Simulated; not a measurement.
# Polarisability and absorbance of two-dimensional VCl2O (model structure)

Aim: how much light one layer of VCl2O (model structure) absorbs, and at which energies. The cell was made here by substitution or stacking, whether or not such a phase is known.

Program: an electronic-structure code. Level of theory: DFT, PBE+U, plane-wave PAW, default files, scalar-relativistic, independent-particle optical response without local fields. Results are calculated unless marked as measured.

This is a report of a sequence of runs, with most program output left out.

## (1) Set-up

The cell holds 4 atoms: 1 V, 2 Cl and 1 O. Cell: a = 4.640 Å, b = 3.836 Å, c = 30.004 Å, α = 90.0°, β = 90.0°, γ = 90.0°. All F replaced by Cl in a single layer of VOF2. Vacuum lies along c. The height across the vacuum is the one that the program set for its solve, not the one typed.

## (2) Relaxation

Spectra hang on bond lengths, so the cell is first brought to its minimum.

This step: DFT, PBE+U, plane-wave PAW, default files, scalar-relativistic, relaxation.

input.yaml reads:

```yaml
crystal:
  lattice:
    - [4.63961734, 0.0, 0.0]
    - [0.0, 3.83557598, 0.0]
    - [0.0, 0.0, 18.49512141]
  atoms:
    - { symbol: V, position: [0.0538655, 0.50007296, 0.5], spin: 2.0 }
    - { symbol: Cl, position: [0.0, 0.0, 0.41613889] }
    - { symbol: Cl, position: [0.0, 0.00014593, 0.58386111] }
    - { symbol: O, position: [0.5044825, 0.50007296, 0.5] }
  periodic: [true, true, false]
magnetization:
  spin_polarized: true
kpoints:
  mp_grid: { grid: [6, 7, 1] }
scf:
  occupations: { method: fermi_dirac, width: 0.05 }
hamiltonian:
  xc: pbe
  pseudopotentials: { kind: paw }
  hubbard: [{ species: V, l: d, u_eff: 3.25 }]
output:
  forces: true
  stress: true
relax:
  f_tol: 0.02
  max_steps: 50
  cell: {}
```

Run with:

```sh
$ dft run input.yaml --threads 4 --pin off --max-ram 8192MiB --backend cpu --events-out ev --progress --plain --runs-dir out
```

Wall time 3.3 min (4 threads of Intel Xeon Platinum 8488C (Sapphire Rapids), shared host); peak memory 1.2 GiB.

With the open boundary the program solves in a cell lengthened to 30.0 Å along the normal; volumes below are of that cell.

Step by step:

| step | energy less that of the first step (eV) | largest force component (eV/Å) | volume (Å³) |
| --- | --- | --- | --- |
| 1 | 0.0000 | 2.6250 | 533.94 |
| 2 | -0.9875 | 4.1152 | 491.53 |
| 3 | -1.8273 | 3.5823 | 452.83 |
| 4 | -1.5590 | 10.0456 | 443.84 |
| 5 | -2.1803 | 2.1928 | 435.57 |
| 6 | -2.2786 | 1.4225 | 419.56 |
| 7 | -2.3506 | 0.1654 | 399.51 |
| 8 | -2.3524 | 0.0801 | 397.28 |
| 9 | -2.3526 | 0.0245 | 397.86 |
| 10 | -2.3526 | 0.0048 | 397.97 |
| 11* | -2.3456 | 0.0036 | 397.97 |
| 12 | -2.3460 | 0.0432 | 395.95 |
| 13 | -2.3460 | 0.0017 | 396.63 |
| 14* | -2.3457 | 0.0015 | 396.63 |
| 14* | -2.3457 | 0.0015 | 396.63 |

Relaxation steps marked * repeat the geometry before them on a plane-wave basis chosen anew for their cell, so energy and pressure can jump there. Relaxation step 4 was tried and not accepted.

Forces are held to the 2 operations that the run works with; a distortion that breaks them can't arise in this run.

```csv
cell as run,before,after,change
a (Å),4.640,3.779,-18.5 %
b (Å),3.836,3.498,-8.8 %
```

The atoms that moved most (Å, along periodic axes as changes of fractional coordinates times the final cell, across vacuum about the mean position):

| atom | dx | dy | dz | length |
| --- | --- | --- | --- | --- |
| Cl3 | -0.019 | 0.000 | 0.091 | 0.093 |
| Cl2 | -0.019 | 0.000 | -0.091 | 0.093 |
| V1 | 0.053 | 0.000 | 0.000 | 0.053 |
| O4 | -0.016 | 0.000 | 0.000 | 0.016 |

The relaxation ends with a largest force component of 0.0015 eV/Å.

## (3) Ground state and bands

First the ground state: is it a metal or has it a gap?

This step: DFT, PBE+U, plane-wave PAW, default files, scalar-relativistic, ground state.

The cell differs from the one that the last finished run ended in (c 30.004 → 18.280 Å).

input.yaml reads:

```yaml
crystal:
  lattice:
    - [3.7792950543, 0.0, 0.0]
    - [0.0, 3.4977743049, 0.0]
    - [0.0, 0.0, 18.28]
  atoms:
    - { symbol: V, position: [0.0679284362, 0.5000729625, 0.5], spin: 2.0 }
    - { symbol: Cl, position: [-0.0049719142, 7.30284e-05, 0.4101556449] }
    - { symbol: Cl, position: [-0.0049719142, 7.28966e-05, 0.5898443551] }
    - { symbol: O, position: [0.5003633922, 0.5000729625, 0.5] }
magnetization:
  spin_polarized: true
kpoints:
  mp_grid: { grid: [7, 8, 1] }
  band_path:
    path:
      - [0.0, 0.0, 0.0]
      - [-0.5, 0.0, 0.0]
      - [-0.5, -0.5, 0.0]
      - [0.0, -0.5, 0.0]
      - [0.0, 0.0, 0.0]
      - [-0.5, -0.5, 0.0]
    npoints: 12
scf:
  occupations: { method: fermi_dirac, width: 0.05 }
  n_extra_bands: 9
hamiltonian:
  xc: pbe
  pseudopotentials: { kind: paw }
  hubbard: [{ species: V, l: d, u_eff: 3.25 }]
output:
  forces: true
  stress: true
  populations: true
  write_bands: true
  write_density: true
  write_potential: true
  elf: true
  volumetric_format: npy
```

It took 16 s on 4 threads; peak memory 0.99 GiB.

Numbers from this step:

| Item | Value |
| --- | --- |
| free energy | -5640.1548 eV |
| Fermi energy | -3.141 eV |
| gap by band count | 2.337 eV |
| magnetization | 1.000 μB |
| absolute magnetization | 1.483 μB |
| site moments | 0.7671, -0.02482, -0.02482, -0.1365 μB |
| electrons | 33 |
| symmetry operations | 4 |
| gap on the k-mesh | 2.337 eV |
| gap on the path | 2.337 eV |

There is a gap, 2.34 eV on the path, so no carriers' term is needed.

Both spins together. The electronic bands at the labelled points (eV, zero at the Fermi level; v1 is the highest filled band, c1 the lowest empty one):

```csv
point,v4,v3,v2,v1,c1,c2,c3,c4
Γ,-1.65,-1.61,-1.46,-1.27,1.18,1.41,2.07,2.27
halfway,-1.89,-1.71,-1.33,-1.26,1.86,1.90,2.57,2.63
X,-1.92,-1.79,-1.42,-1.36,2.50,2.56,2.62,2.64
halfway,-1.86,-1.67,-1.63,-1.29,2.41,2.49,2.55,2.90
S,-2.07,-1.71,-1.38,-1.32,2.44,2.55,2.77,3.27
halfway,-1.70,-1.69,-1.30,-1.23,1.87,1.88,2.67,2.71
Y,-1.65,-1.61,-1.24,-1.21,1.12,1.48,1.96,2.26
halfway,-1.53,-1.44,-1.40,-1.28,1.29,1.32,2.09,2.15
Γ,-1.65,-1.61,-1.46,-1.27,1.18,1.41,2.07,2.27
halfway,-1.60,-1.46,-1.41,-1.29,1.85,1.89,2.41,2.63
S,-2.07,-1.71,-1.38,-1.32,2.44,2.55,2.77,3.27
```

Spin density in the ca plane at fractional y = 0.500, with atoms of V and O within 0.2 Å of it.

Values in units of 1e-1 e/Å³, 5 rows by 16 columns, each cell a mean:
```
 0.0  0.0  0.0  0.0  0.0  0.0  0.0  0.6  0.7  0.1  0.0  0.0  0.0  0.0  0.0  0.0
 0.0  0.0  0.0  0.0  0.0  0.0  0.0 -0.1 -0.2  0.0  0.0  0.0  0.0  0.0  0.0  0.0
 0.0  0.0  0.0  0.0  0.0  0.0  0.0 -0.7 -1.0  0.0  0.0  0.0  0.0  0.0  0.0  0.0
 0.0  0.0  0.0  0.0  0.0  0.0  0.0  0.5  0.6  0.1  0.0  0.0  0.0  0.0  0.0  0.0
 0.0  0.0  0.0  0.0  0.0  0.0  0.1  5.4  7.2  0.3  0.0  0.0  0.0  0.0  0.0  0.0
```
Atoms in or near the plane, at fractional coordinates: V at (0.50, 0.07), O at (0.50, 0.50).

Electrostatic potential energy in the ca plane at fractional y = 0.500, with atoms of V and O within 0.2 Å of it. With pseudopotentials it is smooth inside the atoms' cores, unlike the true potential.

Values in eV, 5 rows by 16 columns, each cell a mean:
```
  4   4   4   4   4   3   1 -14 -18   1   3   3   4   4   4   4
  4   4   4   4   4   3   3  -6 -10   2   3   4   4   4   4   4
  4   4   4   4   4   3   3 -15 -21   3   3   4   4   4   4   4
  4   4   4   4   4   3   2 -14 -20   1   3   4   4   4   4   4
  4   4   4   4   4   3   1 -24 -28  -1   3   3   4   4   4   4
```
Atoms in or near the plane, at fractional coordinates: V at (0.50, 0.07), O at (0.50, 0.50).

## (4) Spectrum

The spectrum is a sum over vertical transitions between filled and empty bands at the fixed density, so many empty bands are needed.

This step: DFT, PBE+U, plane-wave PAW, default files, scalar-relativistic, independent-particle optical response without local fields.

input.yaml, the sections that differ from step 3:

```yaml
kpoints:
  mp_grid: { grid: [7, 8, 1] }
scf:
  occupations: { method: gaussian, width: 0.02 }
output:
  optics:
    e_range: [0, 10]
    de: 0.05
    sigma: 0.15
    nscf_kmesh: { grid: [12, 14, 1] }
    bands: { spectra_wanted_up_to: 10 }
# crystal, magnetization, hamiltonian: as in step 3
```

Elapsed: 80 s, on 4 threads; peak memory 2.2 GiB; 5.1 min of CPU time.

This step gave:

| Property | Result |
| --- | --- |
| absolute magnetization | 1.482 μB |
| static polarisability along x | 2.281 Å |
| onset (0.5 % absorbance, or the direct gap if higher) | 2.522 eV |
| strongest absorbance peak | 4.189 eV |
| peak absorbance | 8.900 % |
| least direct gap on the mesh | 2.337 eV |
| bands summed | 37 |
| spectra valid up to | 13.25 eV |
| program's estimate of the k-sum error in Im epsilon | 0.88 % |
| electrons in the f-sum | 16.87 |

The absorbance of the free sheet has structure finer than the step of the table below, so its rows give means over 0.5 eV, whole bins alone (the curve runs from 0 to 10 eV). Peaks (eV: height): E ∥ x 2.95: 5.27, 4.20: 8.90, 5.50: 8.30, 6.05: 8.48; E ∥ y 4.60: 14.5, 9.50: 4.41.

Absorbance of the free sheet against photon energy; means over each step:

| photon energy (eV) | E ∥ x (%) | E ∥ y (%) |
| --- | --- | --- |
| 1.5 | 0 | 0 |
| 2.0 | 4.0e-4 | 0.0200 |
| 2.5 | 0.709 | 1.21 |
| 3.0 | 4.39 | 1.48 |
| 3.5 | 5.19 | 2.32 |
| 4.0 | 8.69 | 3.43 |
| 4.5 | 7.39 | 11.1 |
| 5.0 | 6.52 | 11.4 |
| 5.5 | 7.68 | 6.72 |
| 6.0 | 8.03 | 6.45 |
| 6.5 | 7.18 | 6.52 |
| 7.0 | 5.07 | 4.76 |
| 7.5 | 3.94 | 3.26 |
| 8.0 | 3.18 | 2.52 |
| 8.5 | 2.91 | 1.38 |
| 9.0 | 2.44 | 1.47 |
| 9.5 | 3.38 | 3.94 |

The Im polarisability per area has structure finer than the step of the table below, so its rows give means over 0.5 eV, whole bins alone (the curve runs from 0 to 10 eV). Peaks (eV: height): E ∥ x 2.95: 2.97, 3.85: 3.95, 5.45: 2.61; E ∥ y 4.55: 5.90.

Table of Im polarisability per area by photon energy; means over each step:

| photon energy (eV) | E ∥ x (Å) | E ∥ y (Å) |
| --- | --- | --- |
| 1.5 | 0 | 0 |
| 2.0 | 2.8e-4 | 0.0142 |
| 2.5 | 0.428 | 0.751 |
| 3.0 | 2.41 | 0.795 |
| 3.5 | 2.45 | 1.06 |
| 4.0 | 3.75 | 1.40 |
| 4.5 | 2.81 | 4.43 |
| 5.0 | 2.19 | 4.08 |
| 5.5 | 2.38 | 2.06 |
| 6.0 | 2.29 | 1.81 |
| 6.5 | 1.88 | 1.69 |
| 7.0 | 1.20 | 1.13 |
| 7.5 | 0.860 | 0.710 |
| 8.0 | 0.646 | 0.510 |
| 8.5 | 0.553 | 0.260 |
| 9.0 | 0.437 | 0.261 |
| 9.5 | 0.578 | 0.678 |

Re polarisability per area against photon energy:

```
photon energy (eV)  E ∥ x (Å)  E ∥ y (Å)
               0.0       2.28       1.97
               0.5       2.31       1.99
               1.0       2.39       2.05
               1.5       2.57       2.19
               2.0       2.92       2.48
               2.5       4.03       3.02
               3.0       3.08       2.26
               3.5       3.09       3.10
               4.0       1.73       2.92
               4.5      0.367       3.93
               5.0      0.722    -0.0578
               5.5      0.352     -0.213
               6.0      0.207     -0.282
               6.5     -0.420     -0.193
               7.0     -0.548     -0.525
               7.5     -0.254     -0.410
               8.0    -0.0623     -0.130
               8.5      0.178      0.224
               9.0      0.361      0.667
               9.5      0.786      0.784
              10.0      0.860       1.08
```

## (5) Outcome

```json
{"gap on the path": "2.34 eV", "static polarisability along x": "2.28 Å", "onset (0.5 % absorbance, or the direct gap if higher)": "2.52 eV", "strongest absorbance peak": "4.19 eV", "peak absorbance": "8.90 %"}
```

At this level (PBE+U, independent particles) the VCl2O sheet has a static in-plane polarisability of 2.28 Å and absorbs 0.0 % of green light at normal incidence (E ∥ x). In the base run the highest peak of the absorbance is 8.9 % of normally incident light, at 4.19 eV (E ∥ x, up to 10 eV). Excitons and phonon-assisted transitions are missing, and so are local fields. In the base run ε includes the program's bounded estimate of what the bands above those summed add. The magnetic state comes from one start and need not be the lowest. In the base run the cell is 18.3 Å high, and the in-plane polarisability is (ε − 1) times that height over 4π; a run in another cell uses its own height. Besides steps told in other documents, this task had 1 step that ran out of time; those not told in a step above aren't shown.

[Logs are printed without paths, hosts, clocks, repeated set-up lines and the standing remarks that a program may print on its own settings, such as how far it seeks lower states.]

[Hosts, paths, dates, database ids (printed as entryN), source tags and the programs' standing remarks are cut or masked in the printed files.]
